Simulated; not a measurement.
# BAs (F-43m) under biaxial strain in the (111) plane, part 2 of 3

Aim: how do the optical modes of BAs (F-43m) shift and split under this strain?

DFT PBE, scalar-relativistic, plane waves, PAW; PAW set soft_1.

So far. Step 3 (Tight relaxation): The forces vanish by symmetry and the pressure is 0.000 GPa, within the tolerances set. The cell now holds 13.90 Å³/atom.

### 4. Modes at rest

The modes at rest are the reference of the series, and the response to a field gives the dielectric tensor and the Born charges.

input.yaml reads:

```yaml
crystal:
  lattice:
    - [0.0, 2.4046640114, 2.4046640114]
    - [2.4046640114, 0.0, 2.4046640114]
    - [2.4046640114, 2.4046640114, 0.0]
  atoms:
    - { symbol: B, position: [0.0, 0.0, 0.0] }
    - { symbol: As, position: [0.75, 0.75, 0.75] }
kpoints:
  mp_grid: { grid: [12, 12, 12] }
hamiltonian:
  xc: pbe
  pseudopotentials: { kind: paw, paw: { folder: soft_1 } }
scf:
  occupations: { method: fixed }
output:
  eigenvalues: true
phonons:
  method: dfpt
  dielectric: true
  rigid_motions: translations
```

Command:

```bash
$ dft run input.yaml --threads 4 --pin off --max-ram 10240MiB --backend cpu --events-out ev --progress --plain --runs-dir out
```

Numbers of over 12 decimals in the logs are rounded to 6 here.

Output:

```text
[...]
Crystal: 2 atoms, lattice volume = 27.810 Å³
Basis set: ecut = 420 eV, 537 PW (Γ), exchange–correlation on 48×48×48 points (8 copies of the dense FFT grid, shifted against one another)
Bands: 13, of which v1, the nominal top of the filled ones, is band 9 counted from 1 (8 counted from 0)
Symmetry: 24 space group operations
k-points: 280 of 1728 (irreducible under 4 space group operations, time reversal used)
[...]
SCF iter   1: F=—  HF=-5012.713307 eV  |F-HF|=—  |Δ(HF+E_count)|=         —  Δρ=7.54e-2  dr2=2.06e0  ethr=3.10e-3  ⟨swp⟩=4.4  Hψ=18509  notcnv=0  defer=303
[...]
SCF iter   9: F=-5012.111814 eV  HF=-5012.111814 eV  |F-HF|=0.00e0  |Δ(HF+E_count)|=  4.18e-11  Δρ=5.31e-8  dr2=6.77e-13  ethr=1.00e-12  ⟨swp⟩=6.0  Hψ=15300  notcnv=0
SCF 1 converged in 9 iterations: F = -5012.111814 eV  dr2 = 6.77e-13
[...]
NSCF: frozen V_eff on 1 k-points
DFPT response loops at Γ: preconditioner auto → none (the input reference at scf.mixing.eps_inf says where Resta's filter doesn't serve); β = 0.50; Broyden in place of MSR1
── the response to a field inside a basis, on 12×12×12 k-points: an SCF that follows is theirs, and a resumed run solves both again ──
Bands: 10, of which v1, the nominal top of the filled ones, is band 9 counted from 1 (8 counted from 0)
k-points: 182 of 1728 (irreducible under 6 space group operations, time reversal used)
[...]
Eigensolver: Dense (182 Hₖ)
SCF iter   1: F=—  HF=-5012.111058 eV  |F-HF|=—  |Δ(HF+E_count)|=         —  Δρ=1.15e-4  dr2=9.16e-7  ethr=1.00e-1
[...]
SCF iter   3: F=-5012.111060 eV  HF=-5012.111060 eV  |F-HF|=2.04e-8  |Δ(HF+E_count)|=   4.47e-7  Δρ=1.18e-5  dr2=2.37e-8  ethr=1.67e-9
SCF 1 converged in 3 iterations: F = -5012.111060 eV  dr2 = 2.37e-8
[...]
SCF converged after 9 iterations
Free energy (F): -5012.111814 eV
[...]
Internal energy: -5012.111814 eV  (E = F + TS)
E sigma→0 (E₀):  -5012.111814 eV
Fermi energy:    10.388452 eV
[...]
--- Band table (eV; the first three rows and the last of 280) ---
  k-point 0: bands = [... 5 lower, -4.8297, 10.3885, 10.3885, 10.3885, 13.6430, 13.6430, 13.6430, 14.8022]
  k-point 1: bands = [... 5 lower, -4.7178, 9.3576, 10.1752, 10.1752, 13.7547, 13.9245, 13.9245, 15.4693]
  k-point 2: bands = [... 5 lower, -4.3857, 7.4645, 9.7225, 9.7225, 13.5943, 14.5136, 14.5136, 16.8537]
  k-point 279: bands = [... 5 lower, -0.6068, 2.4289, 5.0302, 5.3202, 15.6488, 16.2166, 17.1596, 17.3075]
--- Phonons (Γ-DFPT): 2 representative perturbations + reference, on 280 of 1728 k-points (Σ response iterations 6) ---
  k mesh reduced under 4 symmetry operations, with k and −k counted as one. Each operation leaves every solved perturbation unchanged. A smaller set is not considered because the run solves the response to a homogeneous field
  ASR residual: 3.581e-5 → 0.000e0 eV/Å²; symmetrization residual: 4.791e-7 eV/Å²
  ASR residual per site (eV/Å²): 3.58e-5 7.76e-6
  Γ frequencies (cm⁻¹): 0.00 0.00 0.00 677.20 677.20 677.20
  ε∞ (high-frequency dielectric tensor):
        9.858622    -0.000000     0.000000
       -0.000000     9.858622     0.000000
        0.000000     0.000000     9.858622
  ε⁰ (static dielectric tensor: ions relaxed, cell fixed):
        9.938155    -0.000000     0.000000
       -0.000000     9.938155     0.000000
        0.000000     0.000000     9.938155
  ε⁰ − ε∞ (ionic part):
        0.079533    -0.000000     0.000000
       -0.000000     0.079533     0.000000
        0.000000     0.000000     0.079533
  softest optical mode at Γ: 677.20 cm⁻¹; the repairs (sum rule, projections) moved no ω² at Γ by more than (0.99 cm⁻¹)²
  Born effective charges Z* (e; rows j = field, columns β = displacement):
    site 0:
        -0.44129    0.00000   -0.00000
        -0.00000   -0.44129   -0.00000
        -0.00000   -0.00000   -0.44129
    site 1:
         0.44129   -0.00000    0.00000
         0.00000    0.44129    0.00000
         0.00000    0.00000    0.44129
  Z* charge neutrality: 1.207e-4 e pre-enforcement
  solved inside a basis spanned on kpoints, on 12×12×12 k-points, its susceptibility summed on 16×16×16: ε∞ is read to err by 2.8e-2, Z* by 1.5e-2 e (field_mesh: kpoints solves on kpoints); Z* is corrected for what the basis lacks
  optical modes at Γ without the LO–TO term, one row a degenerate level:
      ω (cm⁻¹)  modes    IR ((D/Å)²/amu)
        677.20      3             1.4267
  optical modes at Γ + LO–TO along q̂ = [1.0000, 0.0000, 0.0000]:
      ω (cm⁻¹)  modes    IR ((D/Å)²/amu)
        677.20      2             0.9511
        679.93      1             0.4756
  optical modes at Γ + LO–TO along q̂ = [0.0000, 1.0000, 0.0000]:
      ω (cm⁻¹)  modes    IR ((D/Å)²/amu)
        677.20      2             0.9511
        679.93      1             0.4756
  optical modes at Γ + LO–TO along q̂ = [0.0000, 0.0000, 1.0000]:
      ω (cm⁻¹)  modes    IR ((D/Å)²/amu)
        677.20      2             0.9511
        679.93      1             0.4756
```

Elapsed: 19 s, on 4 threads of Arm Neoverse V2, shared host; peak memory 0.68 GiB.

Reading the cycles: dr2 is the Hartree energy of the density residual (eV), the measure of convergence; HF is the Harris–Foulkes estimate of the energy, which meets the free energy F at convergence.

This step gave:

* sum-rule residual before enforcement: 3.58e-5 eV/Å²
* miss of the charge sum rule: 1.21e-4 e
* estimated error of the dielectric tensor: 0.02818
* estimated error of the Born charges: 0.01546 e
* point group: -43m
* highest optical mode at the zone centre (no LO-TO term): 677.2 cm⁻¹
* lowest optical zone-centre mode: 677.2 cm⁻¹
* mean high-frequency dielectric constant: 9.859
* largest Born charge (third of the trace): -0.4413 e
* mean static dielectric constant: 9.938
* top of the zone-centre spectrum with the field: 679.9 cm⁻¹

Without the LO-TO term. Patterns of degenerate modes are one choice out of their space. Modes at Γ, with each element's share of the kinetic energy:

```csv
mode,frequency (cm⁻¹),symmetry,B %,As %
1,0.0,acoustic,13,87
2,0.0,acoustic,13,87
3,0.0,acoustic,13,87
4,677.2,T2,87,13
5,677.2,T2,87,13
6,677.2,T2,87,13
```

Displacements in mode 4 (677.2 cm⁻¹), the largest set to 1:
```
B1   0.00  0.00  1.00
As2  0.00  0.00 -0.14
```

Optical modes at the zone centre, without and with the macroscopic field of the longitudinal modes; each column is sorted by frequency, so a row need not hold one and the same mode. Modes with and without the field, by row:

```
rank among optical modes  no field (cm⁻¹)  q along (1, 0, 0) (cm⁻¹)
                       1            677.2                     677.2
                       2            677.2                     677.2
                       3            677.2                     679.9
```

Born charge (rows field, columns displacement) (e), principal values of the symmetric part by kind of site:

```csv
atom,atoms with these values,low,middle,high,mean
B1,1,-0.4413,-0.4413,-0.4413,-0.4413
As2,1,0.4413,0.4413,0.4413,0.4413
```

In full for B1:

```
-0.4413  0.0000  0.0000
 0.0000 -0.4413  0.0000
 0.0000  0.0000 -0.4413
```

High-frequency dielectric tensor:

```
9.86 0.00 0.00
0.00 9.86 0.00
0.00 0.00 9.86
```

Static dielectric tensor (ions relaxed, fixed cell):

```
9.94 0.00 0.00
0.00 9.94 0.00
0.00 0.00 9.94
```

Transverse modes. Lines of the infrared spectrum (strongest = 100):

```
position (cm⁻¹)  label  relative intensity
            677     T2                 100
```

Before it was imposed, the acoustic sum rule was missed by 3.6e-5 eV/Å² and the charge sum rule by 1.2e-4 e. Small misses are needed for a sound result but don't prove that mesh and cutoff are converged. The lowest optical mode is real, 677 cm⁻¹.

### 5. A member of the series: biaxial strain of +4 % in the (111) plane

The cell takes a biaxial strain of +4 % in the (111) plane. The strained lengths are held, while the rest of the cell and the atoms relax.

input.yaml reads:

```yaml
crystal:
  lattice:
    - [-0.0737067341, 2.4271438377, 2.4271438377]
    - [2.4271438377, -0.0737067341, 2.4271438377]
    - [2.4271438377, 2.4271438377, -0.0737067341]
  atoms:
    - { symbol: B, position: [0.0008876587, 0.0008876587, 0.0008876587] }
    - { symbol: As, position: [0.7491123413, 0.7491123413, 0.7491123413] }
  conventional_axes: [[-1, 1, 0], [0, -1, 1], [1, 1, 1]]
kpoints:
  mp_grid: { grid: [12, 12, 12] }
hamiltonian:
  xc: pbe
  pseudopotentials: { kind: paw, paw: { folder: soft_1 } }
scf:
  occupations: { method: gaussian, width: 0.02 }
output:
  forces: true
  stress: true
  eigenvalues: true
relax:
  adjacent_minimum: "off"
  f_tol: 0.001
  max_steps: 60
  cell: { stress_tol: 0.01, fix: [a, b, gamma] }
```

Output:

```text
[...]
Crystal: 2 atoms, lattice volume = 29.899 Å³
Basis set: ecut = 420 eV, 585 PW (Γ), exchange–correlation on 48×48×48 points (8 copies of the dense FFT grid, shifted against one another)
Bands: 13, of which v1, the nominal top of the filled ones, is band 9 counted from 1 (8 counted from 0)
Symmetry: 6 space group operations
[...]
k-points: 189 of 1728 (time reversal used)
[...]
k-point 188: bands = [... 5 lower, -2.4028, 1.2102, 7.4021, 7.4021, 10.9695, 13.8071, 13.8071, 17.7893]
--- Relaxed structure (4 steps of the walk, 4 accepted, 1 SCFs on fresh bases) ---
[...]
cell:  # Å, volume = 29.8448 Å³
    - [-0.076592, 2.424258, 2.424258]
    - [2.424258, -0.076592, 2.424258]
    - [2.424258, 2.424258, -0.076592]
  atoms:
    - { symbol: B, position: [0.00112783, 0.00112783, 0.00112783] }
    - { symbol: As, position: [0.748872, 0.748872, 0.748872] }
[key lines of the parts left out:]
SCF converged after 5 iterations
Free energy (F): -5012.023652 eV
Fermi energy:    10.012777 eV
P = ⅓ Tr σ = -7.7740 GPa (-77.740 kbar)
```

The job ended after 7.7 s (4 threads; peak memory 0.42 GiB; 29 s of CPU time).

Step by step:

| step | energy less that of the first step (eV) | largest force component (eV/Å) | pressure (GPa) | volume (Å³) |
| --- | --- | --- | --- | --- |
| 1 | 0.0000 | 0.0261 | -7.94 | 29.90 |
| 2 | -0.0001 | 0.0117 | -7.65 | 29.81 |
| 3 | -0.0002 | 0.0015 | -7.76 | 29.84 |
| 4 | -0.0002 | 0.0000 | -7.77 | 29.84 |
| 5* | -0.0002 | 0.0000 | -7.77 | 29.84 |

Relaxation steps marked * repeat the geometry before them on a plane-wave basis chosen anew for their cell, so energy and pressure can jump there.

Forces are held to the 6 operations that the run works with; a distortion that breaks them can't arise in this run.

```csv
"conventional cell, symmetrised",before,after,change
a (Å),3.537,3.537,-0.0 %
b (Å),3.537,3.537,-0.0 %
c (Å),8.280,8.265,-0.2 %
volume (Å³/atom),14.95,14.92,-0.2 %
```

Final coordinates:

```
B As
1.0
    -0.07659    2.42426    2.42426
     2.42426   -0.07659    2.42426
     2.42426    2.42426   -0.07659
B As
1 1
Direct
  0.00113 0.00113 0.00113
  0.74887 0.74887 0.74887
```

This step gave:

```
pressure          : -7.774 GPa
gap on the k-mesh : 1.059 eV
volume per atom   : 14.92 Å³
```

The largest force component left is 0.047 meV/Å.

### 6. Modes of this member: biaxial strain of +4 % in the (111) plane

The zone-centre modes follow for biaxial strain of +4 % in the (111) plane, with the response to a field.

input.yaml, the sections that differ from step 5:

```yaml
crystal:
  lattice:
    - [-0.0765922596, 2.4242583122, 2.4242583122]
    - [2.4242583122, -0.0765922596, 2.4242583122]
    - [2.4242583122, 2.4242583122, -0.0765922596]
  atoms:
    - { symbol: B, position: [0.0011278264, 0.0011278264, 0.0011278264] }
    - { symbol: As, position: [0.7488721736, 0.7488721736, 0.7488721736] }
scf:
  occupations: { method: fixed }
output:
  eigenvalues: true
phonons:
  method: dfpt
  dielectric: true
  rigid_motions: translations
# kpoints, hamiltonian: as in step 5
# relax: removed
```

Output:

```text
[...]
Crystal: 2 atoms, lattice volume = 29.845 Å³
Basis set: ecut = 420 eV, 585 PW (Γ), exchange–correlation on 48×48×48 points (8 copies of the dense FFT grid, shifted against one another)
Bands: 13, of which v1, the nominal top of the filled ones, is band 9 counted from 1 (8 counted from 0)
Symmetry: 6 space group operations
k-points: 476 of 1728 (irreducible under 2 space group operations, time reversal used)
[...]
SCF iter   1: F=—  HF=-5012.513907 eV  |F-HF|=—  |Δ(HF+E_count)|=         —  Δρ=6.69e-2  dr2=1.76e0  ethr=3.10e-3  ⟨swp⟩=4.5  Hψ=31588  notcnv=0  defer=633
[...]
SCF iter   9: F=-5012.023652 eV  HF=-5012.023652 eV  |F-HF|=1.64e-11  |Δ(HF+E_count)|=  7.44e-10  Δρ=2.50e-7  dr2=1.08e-11  ethr=1.00e-12  ⟨swp⟩=8.0  Hψ=37725  notcnv=0
SCF 1 converged in 9 iterations: F = -5012.023652 eV  dr2 = 1.08e-11
[...]
Bands: 10, of which v1, the nominal top of the filled ones, is band 9 counted from 1 (8 counted from 0)
k-points: 182 of 1728 (time reversal used)
[...]
Eigensolver: Dense (182 Hₖ)
SCF iter   1: F=—  HF=-5012.022905 eV  |F-HF|=—  |Δ(HF+E_count)|=         —  Δρ=1.13e-4  dr2=9.66e-7  ethr=1.00e-1
[...]
SCF iter   3: F=-5012.022907 eV  HF=-5012.022907 eV  |F-HF|=1.64e-8  |Δ(HF+E_count)|=   6.01e-7  Δρ=1.20e-5  dr2=2.71e-8  ethr=1.77e-9
SCF 1 converged in 3 iterations: F = -5012.022907 eV  dr2 = 2.71e-8
[...]
WARN: field response: ε∞ stands inside a basis, on 12×12×12 points; the force constants stand on the 12×12×12 k-mesh, whose period is 13.82 times the interband length at k = (0.0000, 0.0000, 0.0000), direct gap 2.807 eV, under 14: take them and everything formed from them as unconverged, and compare with a denser kpoints.mp_grid
SCF converged after 9 iterations
Free energy (F): -5012.023652 eV
[...]
Internal energy: -5012.023652 eV  (E = F + TS)
E sigma→0 (E₀):  -5012.023652 eV
Fermi energy:    9.483518 eV
[...]
--- Band table (eV; the first three rows and the last of 476) ---
  k-point 0: bands = [... 5 lower, -5.2670, 9.2679, 9.2679, 9.4835, 12.2910, 12.2910, 12.3023, 13.5970]
  k-point 1: bands = [... 5 lower, -5.1652, 8.2326, 9.0878, 9.2718, 12.3120, 12.5438, 13.0412, 13.9524]
  k-point 2: bands = [... 5 lower, -4.8639, 6.4116, 8.7020, 8.8601, 12.2551, 13.0941, 13.6508, 15.2392]
  k-point 475: bands = [... 5 lower, -2.4028, 1.2102, 7.4021, 7.4021, 10.9695, 13.8071, 13.8071, 17.7893]
[...]
ASR residual: 1.687e-4 → 0.000e0 eV/Å²; symmetrization residual: 3.440e-7 eV/Å²
  ASR residual per site (eV/Å²): 3.18e-5 1.69e-4
  Γ frequencies (cm⁻¹): 0.00 0.00 0.00 612.01 612.01 664.68
  ε∞ (high-frequency dielectric tensor):
       10.347649    -0.347204    -0.347204
       -0.347204    10.347649    -0.347204
       -0.347204    -0.347204    10.347649
  ε⁰ (static dielectric tensor: ions relaxed, cell fixed):
       10.370872    -0.339543    -0.339543
       -0.339543    10.370872    -0.339543
       -0.339543    -0.339543    10.370872
  ε⁰ − ε∞ (ionic part):
        0.023224     0.007661     0.007661
        0.007661     0.023224     0.007661
        0.007661     0.007661     0.023224
[...]
Born effective charges Z* (e; rows j = field, columns β = displacement):
    site 0:
        -0.22596   -0.04321   -0.04321
        -0.04321   -0.22596   -0.04321
        -0.04321   -0.04321   -0.22596
    site 1:
         0.22596    0.04321    0.04321
         0.04321    0.22596    0.04321
         0.04321    0.04321    0.22596
  Z* charge neutrality: 3.200e-3 e pre-enforcement
[...]
optical modes at Γ without the LO–TO term, one row a degenerate level:
      ω (cm⁻¹)  modes    IR ((D/Å)²/amu)
        612.01      2             0.1631
        664.68      1             0.2383
  optical modes at Γ + LO–TO along q̂ = [1.0000, 0.0000, 0.0000]:
      ω (cm⁻¹)  modes    IR ((D/Å)²/amu)
        612.01      1             0.0816
        612.31      1             0.0816
        665.10      1             0.2383
  optical modes at Γ + LO–TO along q̂ = [0.0000, 1.0000, 0.0000]:
      ω (cm⁻¹)  modes    IR ((D/Å)²/amu)
        612.01      1             0.0816
        612.31      1             0.0816
        665.10      1             0.2383
  optical modes at Γ + LO–TO along q̂ = [0.0000, 0.0000, 1.0000]:
      ω (cm⁻¹)  modes    IR ((D/Å)²/amu)
        612.01      1             0.0816
        612.31      1             0.0816
        665.10      1             0.2383
```

Run time: 26 s. Hardware: 4 threads; peak memory 0.92 GiB; 99 s of CPU time.

Numbers from this step:

- sum-rule residual before enforcement: 1.69e-4 eV/Å²
- miss of the charge sum rule: 0.003200 e
- estimated error of the dielectric tensor: 0.03797
- estimated error of the Born charges: 0.01774 e
- point group: 3m
- highest optical mode at the zone centre (no LO-TO term): 664.7 cm⁻¹
- lowest optical zone-centre mode: 612.0 cm⁻¹
- mean high-frequency dielectric constant: 10.35
- largest Born charge (third of the trace): -0.226 e
- mean static dielectric constant: 10.37
- top of the zone-centre spectrum with the field: 665.1 cm⁻¹

Without the LO-TO term. Patterns of degenerate modes are one choice out of their space. Modes at Γ, with each element's share of the kinetic energy:

```csv
mode,frequency (cm⁻¹),symmetry,B %,As %
1,0.0,acoustic,13,87
2,0.0,acoustic,13,87
3,0.0,acoustic,13,87
4,612.0,E,87,13
5,612.0,E,87,13
6,664.7,A1,87,13
```

Displacements in mode 4 (612.0 cm⁻¹), the largest set to 1:
```
B1  -0.54  1.00 -0.46
As2  0.08 -0.14  0.07
```

Displacements in mode 6 (664.7 cm⁻¹), the largest set to 1:
```
B1   1.00  1.00  1.00
As2 -0.14 -0.14 -0.14
```

Transverse modes. Lines of the infrared spectrum (strongest = 100):

```
position (cm⁻¹)  label  relative intensity
            612      E                  68
            665     A1                 100
```

Without the LO-TO term the lowest optical mode is real, 612 cm⁻¹, and the highest lies at 664.7 cm⁻¹.

The log warns of the k mesh: “the force constants stand on the 12×12×12 k-mesh, whose period is 13.82 times the interband length at k = (0.0000, 0.0000, 0.0000), direct gap 2.807 eV, under 14: take them and everything formed from them as unconverged”. So the frequencies of this run count as unconverged too.

### 7. Relaxation of a member: biaxial strain of -4 % in the (111) plane

The cell takes a biaxial strain of -4 % in the (111) plane. The strained lengths are held, while the rest of the cell and the atoms relax.

input.yaml reads:

```yaml
crystal:
  lattice:
    - [0.0751335448, 2.3836109958, 2.3836109958]
    - [2.3836109958, 0.0751335448, 2.3836109958]
    - [2.3836109958, 2.3836109958, 0.0751335448]
  atoms:
    - { symbol: B, position: [-0.0011838004, -0.0011838004, -0.0011838004] }
    - { symbol: As, position: [0.7511838004, 0.7511838004, 0.7511838004] }
  conventional_axes: [[-1, 1, 0], [0, -1, 1], [1, 1, 1]]
kpoints:
  mp_grid: { grid: [12, 12, 12] }
hamiltonian:
  xc: pbe
  pseudopotentials: { kind: paw, paw: { folder: soft_1 } }
scf:
  occupations: { method: gaussian, width: 0.02 }
output:
  forces: true
  stress: true
  eigenvalues: true
relax:
  adjacent_minimum: "off"
  f_tol: 0.001
  max_steps: 60
  cell: { stress_tol: 0.01, fix: [a, b, gamma] }
```

Output:

```text
[...]
Crystal: 2 atoms, lattice volume = 25.805 Å³
Basis set: ecut = 420 eV, 531 PW (Γ), exchange–correlation on 48×48×48 points (8 copies of the dense FFT grid, shifted against one another)
Bands: 13, of which v1, the nominal top of the filled ones, is band 9 counted from 1 (8 counted from 0)
Symmetry: 6 space group operations
[...]
k-points: 189 of 1728 (time reversal used)
[...]
k-point 188: bands = [... 5 lower, -1.6614, 2.3035, 9.9896, 9.9896, 15.2401, 16.6883, 16.6883, 20.7810]
--- Relaxed structure (4 steps of the walk, 4 accepted, 1 SCFs on fresh bases) ---
[...]
cell:  # Å, volume = 25.8693 Å³
    - [0.079142, 2.387620, 2.387620]
    - [2.387620, 0.079142, 2.387620]
    - [2.387620, 2.387620, 0.079142]
  atoms:
    - { symbol: B, position: [-0.00164999, -0.00164999, -0.00164999] }
    - { symbol: As, position: [0.751650, 0.751650, 0.751650] }
[key lines of the parts left out:]
SCF converged after 5 iterations
Free energy (F): -5012.003823 eV
Fermi energy:    12.126353 eV
P = ⅓ Tr σ = 11.2268 GPa (112.268 kbar)
```

Run time: 7.4 s. Hardware: 4 threads; peak memory 0.4 GiB.

Relaxation path:

```csv
step,energy less that of the first step (eV),largest force component (eV/Å),pressure (GPa),volume (Å³)
1,0.0000,0.0674,11.72,25.81
2,-0.0005,0.0104,11.10,25.89
3,-0.0005,0.0059,11.18,25.88
4,-0.0006,0.0000,11.22,25.87
5*,-0.0006,0.0000,11.23,25.87
```

Relaxation steps marked * repeat the geometry before them on a plane-wave basis chosen anew for their cell, so energy and pressure can jump there.

Forces are held to the 6 operations that the run works with; a distortion that breaks them can't arise in this run.

```csv
"conventional cell, symmetrised",before,after,change
a (Å),3.265,3.265,+0.0 %
b (Å),3.265,3.265,+0.0 %
c (Å),8.387,8.408,+0.2 %
volume (Å³/atom),12.90,12.93,+0.2 %
```

The relaxed structure:

```xyz
2
Lattice="0.0791 2.3876 2.3876 2.3876 0.0791 2.3876 2.3876 2.3876 0.0791" Properties=species:S:1:pos:R:3 pbc="T T T"
B    -0.0080   -0.0080   -0.0080
As    3.6488    3.6488    3.6488
```

Numbers from this step:

```
pressure          : 11.23 GPa
gap on the k-mesh : 0.8416 eV
volume per atom   : 12.93 Å³
```

The largest force component left is 0.0067 meV/Å.

(Continued in part 3 of 3.)

[Logs are printed without paths, hosts, clocks, repeated set-up lines and the standing remarks that a program may print on its own settings, such as how far it seeks lower states.]

[Hosts, paths, dates, database ids (printed as entryN), source tags and the programs' standing remarks are cut or masked in the printed files.]
